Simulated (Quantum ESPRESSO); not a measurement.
## GaN under biaxial strain, [111] free

How do the gap, the valleys and the masses of GaN change in a film strained to its substrate, grown along [111]? The cell was relaxed beforehand at this level; its volume lies 2.9 % over that of the starting entry.

Program: Quantum ESPRESSO 7.5. Level of theory: DFT PBE, scalar-relativistic, plane waves, PseudoDojo norm-conserving pseudopotentials, table sr-pbe-0.4.1-standard. Results are calculated unless marked as measured.

Most raw output is cut from this account.

## Step 1: The structure

It takes space group F-43m (No. 216, cubic). The conventional cell has a = 4.549 Å, b = 4.549 Å, c = 4.549 Å, α = 90.00°, β = 90.00°, γ = 90.00°. Nearest to Ga lie 4 N at 1.97 Å. Nearest to N lie 4 Ga at 1.97 Å. Farther neighbours and most contacts between anions are not listed.

## Step 2: Ground state

The ground state of the cell from which the strained cells are made.

Input file scf.in:

```
&control
   calculation = 'scf'
   prefix = 'x'
   outdir = './tmp'
   pseudo_dir = './pseudo'
   tprnfor = .true.
   tstress = .true.
/
&system
   ibrav = 0
   nat = 2
   ntyp = 2
   ecutwfc = 84.0
   occupations = 'fixed'
   nbnd = 11
/
&electrons
   conv_thr = 1.0d-12
   mixing_beta = 0.7
   electron_maxstep = 100
/
ATOMIC_SPECIES
 Ga     69.7230  Ga.upf
 N      14.0070  N.upf
CELL_PARAMETERS angstrom
     0.000000000    2.274735480    2.274735480
     2.274735480    0.000000000    2.274735480
     2.274735480    2.274735480    0.000000000
ATOMIC_POSITIONS crystal
 Ga     0.000000000   0.000000000   0.000000000
 N      0.250000000   0.250000000   0.250000000
K_POINTS automatic
 8 8 8 0 0 0
```

Run with:

```bash
OMP_NUM_THREADS=1 mpirun -n 4 pw.x -nk 4 -in scf.in > scf.out
```

Wall time 4.8 s (4 MPI ranks of Arm Neoverse V2, shared host); peak memory 0.08 GiB; 19 s of CPU time.

This step gave:

```
free energy                  : -2364.1327 eV
energy per atom              : -1182.0664 eV
volume per atom              : 11.77 Å³
pressure                     : 0.015 GPa
gap on the ground-state mesh : 1.575 eV
```

At this level the gap is 1.57 eV on the k-mesh of the self-consistent run, which can miss the band edges.

## Step 3: Cell, strain +0 %

The unstrained member of the series.

Edit scf.in of step 2 so:

```diff
@@ -13,7 +13,8 @@
    ecutwfc = 84.0
-   occupations = 'fixed'
-   nbnd = 11
+   occupations = 'smearing'
+   smearing = 'gaussian'
+   degauss = 0.001
 /
 &electrons
-   conv_thr = 1.0d-12
+   conv_thr = 1.0d-10
    mixing_beta = 0.7
```

Run time: 4.3 s. Hardware: 4 MPI ranks; peak memory 0.08 GiB.

The pressure is 0.01 GPa.

The run ends at a pressure of 0.01 GPa.

## Step 4: Band edges, strain +0 %

The curvature is taken from levels at small steps around each extremum, in 13 directions and at two step lengths.

Input file bands.in:

```
&control
  verbosity = 'high'
   calculation = 'bands'
   prefix = 'x'
   outdir = './tmp'
   pseudo_dir = './pseudo'
/
&system
  nbnd = 17
   ibrav = 0
   nat = 2
   ntyp = 2
   ecutwfc = 84.0
   occupations = 'smearing'
   smearing = 'gaussian'
   degauss = 0.001
/
&electrons
  diago_full_acc = .true.
  diago_thr_init = 1.0d-9
   conv_thr = 1.0d-10
   mixing_beta = 0.7
   electron_maxstep = 100
/
ATOMIC_SPECIES
 Ga     69.7230  Ga.upf
 N      14.0070  N.upf
CELL_PARAMETERS angstrom
     0.000000000    2.274735480    2.274735480
     2.274735480    0.000000000    2.274735480
     2.274735480    2.274735480    0.000000000
ATOMIC_POSITIONS crystal
 Ga     0.000000000   0.000000000   0.000000000
 N      0.250000000   0.250000000   0.250000000
K_POINTS crystal
 106
   0.000000000  0.000000000  0.000000000 1
   0.000000000  0.002896283  0.002896283 1
   0.002896283  0.000000000  0.002896283 1
   0.002896283  0.002896283  0.000000000 1
   0.002047981  0.002047981  0.004095963 1
  -0.002047981  0.002047981  0.000000000 1
   0.002047981  0.004095963  0.002047981 1
  -0.002047981  0.000000000  0.002047981 1
      [... 98 more points cut here ...]
```

Run with:

```bash
OMP_NUM_THREADS=1 mpirun -n 4 pw.x -nk 4 -in bands.in > bands.out
```

The job ended after 7.8 s (4 MPI ranks; peak memory 0.08 GiB; 31 s of CPU time).

Principal masses from central differences at 0.008 and 0.03 1/Å; none where several bands meet, where no mass tensor could be fitted or where the gap at the point is too small for a parabola; 0.04 and 0.08 1/Å away from Γ, extrapolated to zero step, since the plane-wave count jumps with k. Band extrema:

| band | point | k1 | k2 | k3 | valleys in the zone | degeneracy | E - E_VBM (eV) | direct gap there (eV) | m1 (m_e) | m2 (m_e) | m3 (m_e) | DOS mass of one valley (m_e) | conductivity mass (m_e) | non-parabolicity (1/eV) |
| --- | --- | --- | --- | --- | --- | --- | --- | --- | --- | --- | --- | --- | --- | --- |
| conduction | Γ | 0 | 0 | 0 | 1 | 1 | 1.575 | 1.575 | 0.144 | 0.144 | 0.144 | 0.144 | 0.144 | - |
| valence | Γ | 0 | 0 | 0 | 1 | 3 | 0 | 1.575 | - | - | - | - | - | - |

The gap is 1.575 eV. Spin–orbit coupling, left out, would remix the top valence bands.

## Step 5: Cell, strain -0.5 %

The strain in the plane is imposed. The free axis is adjusted in a few runs until its stress vanishes, with the ions relaxed where symmetry leaves them free; the last run is shown.

The cell differs from the one that the last finished run ended in (α 60.0 → 59.7°, β 60.0 → 59.7°, γ 60.0 → 59.7°; other edges change by under 0.2 %).

Input file relax.in:

```
&control
   calculation = 'relax'
   prefix = 'x'
   outdir = './tmp'
   pseudo_dir = './pseudo'
   tprnfor = .true.
   tstress = .true.
   forc_conv_thr = 1.5d-04
   etot_conv_thr = 1.0d-06
   nstep = 40
/
&system
   ibrav = 0
   nat = 2
   ntyp = 2
   ecutwfc = 84.0
   occupations = 'smearing'
   smearing = 'gaussian'
   degauss = 0.001
/
&electrons
   conv_thr = 1.0d-10
   mixing_beta = 0.7
   electron_maxstep = 100
/
&ions
/
ATOMIC_SPECIES
 Ga     69.7230  Ga.upf
 N      14.0070  N.upf
CELL_PARAMETERS angstrom
     0.010837838    2.274199641    2.274199641
     2.274199641    0.010837838    2.274199641
     2.274199641    2.274199641    0.010837838
ATOMIC_POSITIONS crystal
 Ga     0.000000000   0.000000000   0.000000000
 N      0.250000000   0.250000000   0.250000000
K_POINTS automatic
 8 8 8 0 0 0
```

Run with:

```bash
OMP_NUM_THREADS=1 mpirun -n 4 pw.x -nk 4 -in relax.in > relax.out
```

Elapsed: 17 s, on 4 MPI ranks; peak memory 0.19 GiB; 68 s of CPU time.

Hardly anything moved in the relaxation; the energy changed by under 0.2 meV an atom.

With a free strain of +0.21 %, built into this cell, the stress on the free axis is gone.

## Step 6: Band edges, strain -0.5 %

Input file bands.in:

```
&control
  verbosity = 'high'
   calculation = 'bands'
   prefix = 'x'
   outdir = './tmp'
   pseudo_dir = './pseudo'
/
&system
  nbnd = 17
   ibrav = 0
   nat = 2
   ntyp = 2
   ecutwfc = 84.0
   occupations = 'smearing'
   smearing = 'gaussian'
   degauss = 0.001
/
&electrons
  diago_full_acc = .true.
  diago_thr_init = 1.0d-9
   conv_thr = 1.0d-10
   mixing_beta = 0.7
   electron_maxstep = 100
/
ATOMIC_SPECIES
 Ga     69.7230  Ga.upf
 N      14.0070  N.upf
CELL_PARAMETERS angstrom
     0.010837838    2.274199641    2.274199641
     2.274199641    0.010837838    2.274199641
     2.274199641    2.274199641    0.010837838
ATOMIC_POSITIONS crystal
 Ga     0.000335379   0.000335379   0.000335379
 N      0.249664621   0.249664621   0.249664621
K_POINTS crystal
 106
   0.000000000  0.000000000  0.000000000 1
   0.000013799  0.002895601  0.002895601 1
   0.002895601  0.000013799  0.002895601 1
   0.002895601  0.002895601  0.000013799 1
   0.002057257  0.002057257  0.004094998 1
  -0.002037742  0.002037742  0.000000000 1
   0.002057257  0.004094998  0.002057257 1
  -0.002037742  0.000000000  0.002037742 1
      [... 98 more points cut here ...]
```

Run with:

```bash
OMP_NUM_THREADS=1 mpirun -n 4 pw.x -nk 4 -in bands.in > bands.out
```

The job ended after 8.3 s (4 MPI ranks; peak memory 0.19 GiB; 33 s of CPU time).

Principal masses from central differences at 0.008 and 0.03 1/Å; none where several bands meet, where no mass tensor could be fitted or where the gap at the point is too small for a parabola; 0.04 and 0.08 1/Å away from Γ, extrapolated to zero step, since the plane-wave count jumps with k. Band extrema:

| band | point | k1 | k2 | k3 | valleys in the zone | degeneracy | E - E_VBM (eV) | direct gap there (eV) | m1 (m_e) | m2 (m_e) | m3 (m_e) | DOS mass of one valley (m_e) | conductivity mass (m_e) | non-parabolicity (1/eV) |
| --- | --- | --- | --- | --- | --- | --- | --- | --- | --- | --- | --- | --- | --- | --- |
| conduction | Γ | 0 | 0 | 0 | 1 | 1 | 1.61 | 1.61 | 0.146 | 0.149 | 0.149 | 0.148 | 0.148 | - |
| valence | Γ | 0 | 0 | 0 | 1 | 2 | 0 | 1.61 | - | - | - | - | - | - |

The gap is 1.610 eV, +35 meV against the first member of the series.

## Step 7: Cell, strain +0.5 %

The cell differs from the one that the last finished run ended in (α 59.7 → 60.3°, β 59.7 → 60.3°, γ 59.7 → 60.3°; other edges change by under 0.2 %).

Edit relax.in of step 5 so:

```diff
@@ -31,5 +31,5 @@
 CELL_PARAMETERS angstrom
-     0.010837838    2.274199641    2.274199641
-     2.274199641    0.010837838    2.274199641
-     2.274199641    2.274199641    0.010837838
+    -0.010667457    2.275441700    2.275441700
+     2.275441700   -0.010667457    2.275441700
+     2.275441700    2.275441700   -0.010667457
 ATOMIC_POSITIONS crystal
```

Run with:

```bash
OMP_NUM_THREADS=1 mpirun -n 4 pw.x -nk 4 -in relax.in > relax.out
```

Run time: 18 s. Hardware: 4 MPI ranks; peak memory 0.19 GiB; 72 s of CPU time.

No atom moved by 0.005 Å in the relaxation.

With a free strain of -0.20 %, built into this cell, the stress on the free axis is gone.

## Step 8: Band edges, strain +0.5 %

Input file bands.in:

```
&control
  verbosity = 'high'
   calculation = 'bands'
   prefix = 'x'
   outdir = './tmp'
   pseudo_dir = './pseudo'
/
&system
  nbnd = 17
   ibrav = 0
   nat = 2
   ntyp = 2
   ecutwfc = 84.0
   occupations = 'smearing'
   smearing = 'gaussian'
   degauss = 0.001
/
&electrons
  diago_full_acc = .true.
  diago_thr_init = 1.0d-9
   conv_thr = 1.0d-10
   mixing_beta = 0.7
   electron_maxstep = 100
/
ATOMIC_SPECIES
 Ga     69.7230  Ga.upf
 N      14.0070  N.upf
CELL_PARAMETERS angstrom
    -0.010667457    2.275441700    2.275441700
     2.275441700   -0.010667457    2.275441700
     2.275441700    2.275441700   -0.010667457
ATOMIC_POSITIONS crystal
 Ga    -0.000316153  -0.000316153  -0.000316153
 N      0.250316153   0.250316153   0.250316153
K_POINTS crystal
 106
   0.000000000  0.000000000  0.000000000 1
  -0.000013582  0.002897182  0.002897182 1
   0.002897182 -0.000013582  0.002897182 1
   0.002897182  0.002897182 -0.000013582 1
   0.002039013  0.002039013  0.004097235 1
  -0.002058221  0.002058221  0.000000000 1
   0.002039013  0.004097235  0.002039013 1
  -0.002058221  0.000000000  0.002058221 1
      [... 98 more points cut here ...]
```

Run with:

```bash
OMP_NUM_THREADS=1 mpirun -n 4 pw.x -nk 4 -in bands.in > bands.out
```

The job ended after 8.1 s (4 MPI ranks; peak memory 0.19 GiB; 32 s of CPU time).

Principal masses from central differences at 0.008 and 0.03 1/Å; none where several bands meet, where no mass tensor could be fitted or where the gap at the point is too small for a parabola; 0.04 and 0.08 1/Å away from Γ, extrapolated to zero step, since the plane-wave count jumps with k; none for the valence maximum, since another band lies close below it and the curvature changes within a few kT or between the two step lengths. Band extrema:

| band | point | k1 | k2 | k3 | valleys in the zone | degeneracy | E - E_VBM (eV) | direct gap there (eV) | m1 (m_e) | m2 (m_e) | m3 (m_e) | DOS mass of one valley (m_e) | conductivity mass (m_e) | non-parabolicity (1/eV) |
| --- | --- | --- | --- | --- | --- | --- | --- | --- | --- | --- | --- | --- | --- | --- |
| conduction | Γ | 0 | 0 | 0 | 1 | 1 | 1.494 | 1.494 | 0.139 | 0.139 | 0.141 | 0.14 | 0.14 | - |
| valence | Γ | 0 | 0 | 0 | 1 | 1 | 0 | 1.494 | - | - | - | - | - | - |

The gap is 1.494 eV, -81 meV against the first member of the series.

## Step 9: Cell, strain -1 %

The cell differs from the one that the last finished run ended in (α 60.3 → 59.4°, β 60.3 → 59.4°, γ 60.3 → 59.4°; other edges change by under 0.2 %).

Edit relax.in of step 7 so:

```diff
@@ -31,5 +31,5 @@
 CELL_PARAMETERS angstrom
-    -0.010667457    2.275441700    2.275441700
-     2.275441700   -0.010667457    2.275441700
-     2.275441700    2.275441700   -0.010667457
+     0.021667563    2.273655688    2.273655688
+     2.273655688    0.021667563    2.273655688
+     2.273655688    2.273655688    0.021667563
 ATOMIC_POSITIONS crystal
```

Run with:

```bash
OMP_NUM_THREADS=1 mpirun -n 4 pw.x -nk 4 -in relax.in > relax.out
```

Run time: 18 s. Hardware: 4 MPI ranks; peak memory 0.19 GiB; 71 s of CPU time.

The steps of the relaxation:

| step | energy less that of the first step (eV) | largest force (eV/Å) |
| --- | --- | --- |
| 1 | 0.0000 | 0.1248 |
| 2 | -0.0005 | 0.0667 |
| 3 | -0.0007 | 0.0011 |
| 4 | -0.0007 | 0.0006 |

The relaxed structure:

```
Ga N
1.0
     0.02167    2.27366    2.27366
     2.27366    0.02167    2.27366
     2.27366    2.27366    0.02167
Ga N
1 1
Direct
  0.00068 0.00068 0.00068
  0.24932 0.24932 0.24932
```

With a free strain of +0.43 %, built into this cell, the stress on the free axis is gone.

## Step 10: Band edges, strain -1 %

Input file bands.in:

```
&control
  verbosity = 'high'
   calculation = 'bands'
   prefix = 'x'
   outdir = './tmp'
   pseudo_dir = './pseudo'
/
&system
  nbnd = 17
   ibrav = 0
   nat = 2
   ntyp = 2
   ecutwfc = 84.0
   occupations = 'smearing'
   smearing = 'gaussian'
   degauss = 0.001
/
&electrons
  diago_full_acc = .true.
  diago_thr_init = 1.0d-9
   conv_thr = 1.0d-10
   mixing_beta = 0.7
   electron_maxstep = 100
/
ATOMIC_SPECIES
 Ga     69.7230  Ga.upf
 N      14.0070  N.upf
CELL_PARAMETERS angstrom
     0.021667563    2.273655688    2.273655688
     2.273655688    0.021667563    2.273655688
     2.273655688    2.273655688    0.021667563
ATOMIC_POSITIONS crystal
 Ga     0.000684312   0.000684312   0.000684312
 N      0.249315688   0.249315688   0.249315688
K_POINTS crystal
 106
   0.000000000  0.000000000  0.000000000 1
   0.000027588  0.002894908  0.002894908 1
   0.002894908  0.000027588  0.002894908 1
   0.002894908  0.002894908  0.000027588 1
   0.002066517  0.002066517  0.004094019 1
  -0.002027502  0.002027502  0.000000000 1
   0.002066517  0.004094019  0.002066517 1
  -0.002027502  0.000000000  0.002027502 1
      [... 98 more points cut here ...]
```

Run with:

```bash
OMP_NUM_THREADS=1 mpirun -n 4 pw.x -nk 4 -in bands.in > bands.out
```

Wall time 7.8 s (4 MPI ranks); peak memory 0.19 GiB; 31 s of CPU time.

Principal masses from central differences at 0.008 and 0.03 1/Å; none where several bands meet, where no mass tensor could be fitted or where the gap at the point is too small for a parabola; 0.04 and 0.08 1/Å away from Γ, extrapolated to zero step, since the plane-wave count jumps with k. Band extrema:

| band | point | k1 | k2 | k3 | valleys in the zone | degeneracy | E - E_VBM (eV) | direct gap there (eV) | m1 (m_e) | m2 (m_e) | m3 (m_e) | DOS mass of one valley (m_e) | conductivity mass (m_e) | non-parabolicity (1/eV) |
| --- | --- | --- | --- | --- | --- | --- | --- | --- | --- | --- | --- | --- | --- | --- |
| conduction | Γ | 0 | 0 | 0 | 1 | 1 | 1.641 | 1.641 | 0.148 | 0.153 | 0.153 | 0.152 | 0.152 | - |
| valence | Γ | 0 | 0 | 0 | 1 | 2 | 0 | 1.641 | - | - | - | - | - | - |

The gap is 1.641 eV, +67 meV against the first member of the series.

## Step 11: Cell, strain +1 %

The cell differs from the one that the last finished run ended in (α 59.4 → 60.6°, β 59.4 → 60.6°, γ 59.4 → 60.6°; other edges change by under 0.2 %).

Edit relax.in of step 9 so:

```diff
@@ -31,5 +31,5 @@
 CELL_PARAMETERS angstrom
-     0.021667563    2.273655688    2.273655688
-     2.273655688    0.021667563    2.273655688
-     2.273655688    2.273655688    0.021667563
+    -0.021347084    2.276135751    2.276135751
+     2.276135751   -0.021347084    2.276135751
+     2.276135751    2.276135751   -0.021347084
 ATOMIC_POSITIONS crystal
```

Run with:

```bash
OMP_NUM_THREADS=1 mpirun -n 4 pw.x -nk 4 -in relax.in > relax.out
```

Wall time 18 s (4 MPI ranks); peak memory 0.19 GiB.

With a free strain of -0.41 %, built into this cell, the stress on the free axis is gone.

## Step 12: Band edges, strain +1 %

Input file bands.in:

```
&control
  verbosity = 'high'
   calculation = 'bands'
   prefix = 'x'
   outdir = './tmp'
   pseudo_dir = './pseudo'
/
&system
  nbnd = 17
   ibrav = 0
   nat = 2
   ntyp = 2
   ecutwfc = 84.0
   occupations = 'smearing'
   smearing = 'gaussian'
   degauss = 0.001
/
&electrons
  diago_full_acc = .true.
  diago_thr_init = 1.0d-9
   conv_thr = 1.0d-10
   mixing_beta = 0.7
   electron_maxstep = 100
/
ATOMIC_SPECIES
 Ga     69.7230  Ga.upf
 N      14.0070  N.upf
CELL_PARAMETERS angstrom
    -0.021347084    2.276135751    2.276135751
     2.276135751   -0.021347084    2.276135751
     2.276135751    2.276135751   -0.021347084
ATOMIC_POSITIONS crystal
 Ga    -0.000620937  -0.000620937  -0.000620937
 N      0.250620937   0.250620937   0.250620937
K_POINTS crystal
 106
   0.000000000  0.000000000  0.000000000 1
  -0.000027180  0.002898066  0.002898066 1
   0.002898066 -0.000027180  0.002898066 1
   0.002898066  0.002898066 -0.000027180 1
   0.002030023  0.002030023  0.004098484 1
  -0.002068461  0.002068461  0.000000000 1
   0.002030023  0.004098484  0.002030023 1
  -0.002068461  0.000000000  0.002068461 1
      [... 98 more points cut here ...]
```

Run with:

```bash
OMP_NUM_THREADS=1 mpirun -n 4 pw.x -nk 4 -in bands.in > bands.out
```

The job ended after 8 s (4 MPI ranks; peak memory 0.19 GiB).

Principal masses from central differences at 0.008 and 0.03 1/Å; none where several bands meet, where no mass tensor could be fitted or where the gap at the point is too small for a parabola; 0.04 and 0.08 1/Å away from Γ, extrapolated to zero step, since the plane-wave count jumps with k. Band extrema:

| band | point | k1 | k2 | k3 | valleys in the zone | degeneracy | E - E_VBM (eV) | direct gap there (eV) | m1 (m_e) | m2 (m_e) | m3 (m_e) | DOS mass of one valley (m_e) | conductivity mass (m_e) | non-parabolicity (1/eV) |
| --- | --- | --- | --- | --- | --- | --- | --- | --- | --- | --- | --- | --- | --- | --- |
| conduction | Γ | 0 | 0 | 0 | 1 | 1 | 1.414 | 1.414 | 0.134 | 0.134 | 0.138 | 0.135 | 0.135 | - |
| valence | Γ | 0 | 0 | 0 | 1 | 1 | 0 | 1.414 | 0.121 | 2.38 | 2.38 | 0.881 | 0.33 | - |

The gap is 1.414 eV, -161 meV against the first member of the series.

## Step 13: Cell, strain -1.5 %

The cell differs from the one that the last finished run ended in (α 60.6 → 59.1°, β 60.6 → 59.1°, γ 60.6 → 59.1°; other edges change by under 0.2 %).

Edit relax.in of step 11 so:

```diff
@@ -31,5 +31,5 @@
 CELL_PARAMETERS angstrom
-    -0.021347084    2.276135751    2.276135751
-     2.276135751   -0.021347084    2.276135751
-     2.276135751    2.276135751   -0.021347084
+     0.032584506    2.273198954    2.273198954
+     2.273198954    0.032584506    2.273198954
+     2.273198954    2.273198954    0.032584506
 ATOMIC_POSITIONS crystal
```

Run with:

```bash
OMP_NUM_THREADS=1 mpirun -n 4 pw.x -nk 4 -in relax.in > relax.out
```

Elapsed: 18 s, on 4 MPI ranks; peak memory 0.19 GiB; 74 s of CPU time.

With a free strain of +0.65 %, built into this cell, the stress on the free axis is gone.

## Step 14: Band edges, strain -1.5 %

Input file bands.in:

```
&control
  verbosity = 'high'
   calculation = 'bands'
   prefix = 'x'
   outdir = './tmp'
   pseudo_dir = './pseudo'
/
&system
  nbnd = 17
   ibrav = 0
   nat = 2
   ntyp = 2
   ecutwfc = 84.0
   occupations = 'smearing'
   smearing = 'gaussian'
   degauss = 0.001
/
&electrons
  diago_full_acc = .true.
  diago_thr_init = 1.0d-9
   conv_thr = 1.0d-10
   mixing_beta = 0.7
   electron_maxstep = 100
/
ATOMIC_SPECIES
 Ga     69.7230  Ga.upf
 N      14.0070  N.upf
CELL_PARAMETERS angstrom
     0.032584506    2.273198954    2.273198954
     2.273198954    0.032584506    2.273198954
     2.273198954    2.273198954    0.032584506
ATOMIC_POSITIONS crystal
 Ga     0.001054898   0.001054898   0.001054898
 N      0.248945102   0.248945102   0.248945102
K_POINTS crystal
 106
   0.000000000  0.000000000  0.000000000 1
   0.000041488  0.002894327  0.002894327 1
   0.002894327  0.000041488  0.002894327 1
   0.002894327  0.002894327  0.000041488 1
   0.002075934  0.002075934  0.004093196 1
  -0.002017262  0.002017262  0.000000000 1
   0.002075934  0.004093196  0.002075934 1
  -0.002017262  0.000000000  0.002017262 1
      [... 98 more points cut here ...]
```

Run with:

```bash
OMP_NUM_THREADS=1 mpirun -n 4 pw.x -nk 4 -in bands.in > bands.out
```

Elapsed: 7.8 s, on 4 MPI ranks; peak memory 0.19 GiB.

Principal masses from central differences at 0.008 and 0.03 1/Å; none where several bands meet, where no mass tensor could be fitted or where the gap at the point is too small for a parabola; 0.04 and 0.08 1/Å away from Γ, extrapolated to zero step, since the plane-wave count jumps with k. Band extrema:

| band | point | k1 | k2 | k3 | valleys in the zone | degeneracy | E - E_VBM (eV) | direct gap there (eV) | m1 (m_e) | m2 (m_e) | m3 (m_e) | DOS mass of one valley (m_e) | conductivity mass (m_e) | non-parabolicity (1/eV) |
| --- | --- | --- | --- | --- | --- | --- | --- | --- | --- | --- | --- | --- | --- | --- |
| conduction | Γ | 0 | 0 | 0 | 1 | 1 | 1.669 | 1.669 | 0.149 | 0.158 | 0.158 | 0.155 | 0.155 | - |
| valence | Γ | 0 | 0 | 0 | 1 | 2 | 0 | 1.669 | - | - | - | - | - | - |

The gap is 1.669 eV, +94 meV against the first member of the series.

(Part 1 of 2 ends here.)

[Launcher and loader lines and one remark on files are left out of these logs.]

[Logs are printed without paths, hosts, clocks, repeated set-up lines and the standing remarks that a program may print on its own settings, such as how far it seeks lower states.]

[Hosts, paths, dates, database ids (printed as entryN), source tags and the programs' standing remarks are cut or masked in the printed files.]
